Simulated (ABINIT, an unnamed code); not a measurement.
# K2S (Fm-3m): G0W0 with ABINIT, start to end, part 3 of 3

Wanted: ground state, empty states, screening and self-energy for K2S (Fm-3m).

ABINIT 10.8.3.22 (patched build); PBE and many-body steps on it, plane waves. Known limits of the many-body steps: not at the basis limit; coarse k mesh.

So far. Step 4 (Empty states on the mesh, 2×2×2 mesh, 67 bands): On this mesh the gap is 2.395 eV. Step 5 (Screening, 2×2×2 mesh, 61 bands, screening to 98 eV): Local fields lower ε∞ by 18 %. On a Γ-centred mesh this coarse the value itself is usually too large, while a short band sum pulls it down.

## Step 6: Self-energy, 2×2×2 mesh, 61 bands, screening to 98 eV

The self-energy is evaluated for the states that the input lists, and the levels follow from it, in one-shot runs by the linearised quasiparticle equation.

This step: G0W0 on PBE, plane waves, norm-conserving pseudopotentials.

Contents of run.abi:

```
acell 3*1.0 Angstrom
rprim 
  -0.000000000000 3.695500000000 3.695500000000
  3.695500000000 -0.000000000000 3.695500000000
  3.695500000000 3.695500000000 -0.000000000000
ntypat 2
znucl 19 16
natom 3
typat 1 1 2
xred 
  0.250000000000 0.250000000000 0.250000000000
  0.750000000000 0.750000000000 0.750000000000
  0.000000000000 0.000000000000 0.000000000000
pp_dirpath "pseudos"
pseudos "K.upf, S.upf"
ecut 33
ngkpt 2 2 2
nshiftk 1
shiftk 0 0 0
kptopt 1
chksymbreak 0
istwfk *1
occopt 1
irdwfk 1
optdriver 4
nband 61
gwcalctyp 0
ecutsigx 33
symsigma 1
nkptgw 2
kptgw 
  0.5000000000 0.5000000000 0.0000000000
  0.0000000000 0.0000000000 0.0000000000
bdgw 
  11 14
  10 15
ecuteps 3.6
irdscr 1
ppmodel 1
indata_prefix "in"
outdata_prefix "out"
tmpdata_prefix "tmp"
```

Started as:

```sh
$ abinit run.abi > log
```

Numbers of over 12 decimals in the logs are rounded to 6 here.

The program printed:

```text
.Version 10.8.3.22 of ABINIT. v10.8.2 released Aug 2026.

 Symmetries : space group Fm -3 m (#225); Bravais cF (face-center cubic)
[... echo of the input left out ...]
== DATASET  1 ==================================================================
-   mpi_nproc: 1, omp_nthreads: -1 (-1 if OMP is not activated)

--- !DatasetInfo
iteration_state: {dtset: 1, }
dimensions: {natom: 3, nkpt: 3, mband: 61, nsppol: 1, nspinor: 1, nspden: 1, mpw: 6218, }
cutoff_energies: {ecut:  33.0, pawecutdg:  -1.0, }
electrons: {nelect:   2.40000000E+01, charge:   0.00000000E+00, occopt:   1.00000000E+00, tsmear:   1.00000000E-02, }

 SIGMA: Calculation of the GW corrections

 Based on a program developped by R.W. Godby, V. Olevano, G. Onida, and L. Reining.
 Incorporated in ABINIT by V. Olevano, G.-M. Rignanese, and M. Torrent.
.Using double precision arithmetic ; gwpc =  8

[... cell and pseudopotentials left out ...]
--------------------------------------------------------------------------------

 ==== K-mesh for the wavefunctions ====
 Number of points in the irreducible wedge :     3
[... list of points left out ...]
 Together with 48 symmetry operations and time-reversal symmetry
 yields     8 points in the full Brillouin Zone.

 ==== Q-mesh for screening function ====
 Number of points in the irreducible wedge :     3
[... list of points left out ...]
 Together with 48 symmetry operations and time-reversal symmetry
 yields     8 points in the full Brillouin Zone.

 vcoul_init : cutoff-mode = AUXILIARY_FUNCTION
 q-points for optical limit:   1
     1)      0.000010    0.000020    0.000030
 setmesh: FFT mesh size selected  =    54x   54x   54
          total number of points  =       157464

 Number of electrons calculated from density =   24.0000; Expected =   24.0000
 average of density, n =  0.035234
 r_s =    1.8923
 omega_plasma =   18.1067 [eV]

 === KS Band Gaps ===
  >>>> For spin  1
   Minimum direct gap =   2.5968 [eV], located at k-point      :   0.0000  0.0000  0.0000
   Fundamental gap    =   2.3953 [eV], Top of valence bands at :   0.5000  0.5000  0.0000
                                       Bottom of conduction at :   0.0000  0.0000  0.0000
 SIGMA fundamental parameters:
 PLASMON POLE MODEL  1
 number of plane-waves for SigmaX                 6183
 number of plane-waves for SigmaC and W            229
 number of plane-waves for wavefunctions          6183
 number of bands                                    61
 number of independent spin polarizations            1
 number of spinorial components                      1
 number of k-points in IBZ                           3
 number of q-points in IBZ                           3
 number of symmetry operations                      48
 number of k-points in BZ                            8
 number of q-points in BZ                            8
 number of frequencies for dSigma/dE                 9
 frequency step for dSigma/dE [eV]                0.25
 number of omega for Sigma on real axis              0
 max omega for Sigma on real axis  [eV]           0.00
 zcut for avoiding poles [eV]                     0.10

 EPSILON^-1 parameters (SCR file):
 dimension of the eps^-1 matrix on file            229
 dimension of the eps^-1 matrix used               229
 number of plane-waves for wavefunctions          6183
 number of bands                                    61
 number of q-points in IBZ                           3
 number of frequencies                               2
 number of real frequencies                          1
 number of imag frequencies                          1

 matrix elements of self-energy operator (all in [eV])

 Perturbative Calculation

--- !SelfEnergy_ee
iteration_state: {dtset: 1, }
kpoint     : [   0.500,    0.500,    0.000, ]
spin       : 1
KS_gap     :    3.516
QP_gap     :    4.835
Delta_QP_KS:    1.319
data: !SigmaeeData |
     Band     E0 <VxcDFT>   SigX SigC(E0)      Z dSigC/dE  Sig(E)    E-E0       E
       11   1.680 -12.042 -15.038   2.128   0.788  -0.269 -12.726  -0.683   0.997
       12   1.680 -12.042 -15.038   2.128   0.788  -0.269 -12.726  -0.683   0.997
       13   5.196  -5.893  -2.507  -2.635   0.847  -0.181  -5.257   0.636   5.832
       14   6.983  -8.456  -3.827  -2.797   0.839  -0.193  -6.920   1.536   8.519

--- !SelfEnergy_ee
iteration_state: {dtset: 1, }
kpoint     : [   0.000,    0.000,    0.000, ]
spin       : 1
KS_gap     :    2.597
QP_gap     :    3.902
Delta_QP_KS:    1.306
data: !SigmaeeData |
     Band     E0 <VxcDFT>   SigX SigC(E0)      Z dSigC/dE  Sig(E)    E-E0       E
       10   1.479 -11.640 -14.598   2.104   0.789  -0.268 -12.313  -0.674   0.805
       11   1.479 -11.640 -14.598   2.104   0.789  -0.268 -12.313  -0.674   0.805
       12   1.479 -11.640 -14.598   2.104   0.789  -0.268 -12.313  -0.674   0.805
       13   4.075  -6.259  -2.801  -2.709   0.843  -0.186  -5.627   0.632   4.708
       14   7.147  -8.988  -4.067  -2.737   0.838  -0.193  -7.158   1.830   8.977
       15   7.147  -8.988  -4.067  -2.737   0.838  -0.193  -7.158   1.830   8.977

== END DATASET(S) ==============================================================
================================================================================

 -outvars: echo values of variables after computation  --------
           etotal      0.0000000000E+00
            nband          61
             nkpt           3
          spgroup         225
 [... the other variables as echoed above ...]

 Calculation completed.
```

Numbers from this step:

```yaml
g0w0_gap_on_the_points_computed: 3.711 eV
starting_gap_on_the_mesh: 2.395 eV
k_of_the_valence_top: 0.5, 0.5, 0
k_of_the_conduction_bottom: 0, 0, 0
z_at_the_valence_top: 0.788
z_at_the_conduction_bottom: 0.843
least_direct_g0w0_gap_on_the_computed_points: 3.903 eV
```

The gap on the mesh goes from 2.40 eV to 3.71 eV, a correction of +1.32 eV.

Limits: finite bands, cutoff and mesh; coarse k mesh. v1 is the top filled band, c1 the lowest empty one. Levels before and after the correction, in eV, zero at the valence-band top of each column:

|  | conduction bottom | valence top |
| --- | --- | --- |
| Kohn-Sham | 2.40 | 0.00 |
| G0W0 | 3.71 | 0.00 |

|  | level | energy (eV) |
| --- | --- | --- |
| Kohn-Sham | (0.5 0.5 0) v2-v1 | 0.000 |
| Kohn-Sham | (0.5 0.5 0) c1 | 3.516 |
| Kohn-Sham | (0.5 0.5 0) c2 | 5.303 |
| Kohn-Sham | Γ v3-v1 | -0.201 |
| Kohn-Sham | Γ c1 | 2.395 |
| Kohn-Sham | Γ c2-c3 | 5.467 |
| G0W0 | (0.5 0.5 0) v2-v1 | 0.000 |
| G0W0 | (0.5 0.5 0) c1 | 4.835 |
| G0W0 | (0.5 0.5 0) c2 | 7.522 |
| G0W0 | Γ v3-v1 | -0.192 |
| G0W0 | Γ c1 | 3.711 |
| G0W0 | Γ c2-c3 | 7.980 |

## Step 8: Outcome

```
PBE gap              : 2.40 eV, indirect
G0W0 gap on the mesh : 3.71 eV
GW settings          : 2×2×2 mesh, 61 bands, screening to 98 eV, Godby-Needs plasmon pole
known limits         : not at the basis limit; coarse k mesh
```

In words: G0W0 moves the gap on the mesh from 2.40 eV to 3.71 eV (+1.32 eV), with Z of 0.79 and 0.84 at the edges. Local fields lower the RPA ε∞ on this mesh from 4.17 to 3.40; a Γ-centred mesh this coarse tends to raise both, most where the direct gap is narrow, while a short band sum lowers them. Only 2 of the mesh's irreducible points were corrected, so a valley elsewhere could overtake. The dearest step here is «bands along the symmetry lines». Bands and cutoff are finite, so the gap is not at the basis limit. The miss can reach some tenths of an eV and take either sign; the mesh is an error of its own. In the G0W0 run levels were corrected at 2 k points alone, so a gap called «on the mesh» is the least over those, and an edge elsewhere would be missed. The 2×2×2 mesh is coarse for this cell, which bears on the long-range parts of exchange and screening.

[Paths, hosts, dates, memory and timing lines, banners, echoed tables and standing remarks are left out of the program output.]

[Logs are printed without paths, hosts, clocks, repeated set-up lines and the standing remarks that a program may print on its own settings, such as how far it seeks lower states.]

[Runs of the session that timed out or met a known fault of the program may be left out.]

[Hosts, paths, dates, database ids (printed as entryN), source tags and the programs' standing remarks are cut or masked in the printed files.]

[G0W0 gaps are taken among the corrected bands and points alone; a level outside them can change the order at an edge.]

[Where the unnamed code stands beside ABINIT at settings called matched, ABINIT's density can come from a denser mesh and the files from another edition; pairs whose starting gaps differed by over 0.03 eV were left out, so agreement reads better than it is.]
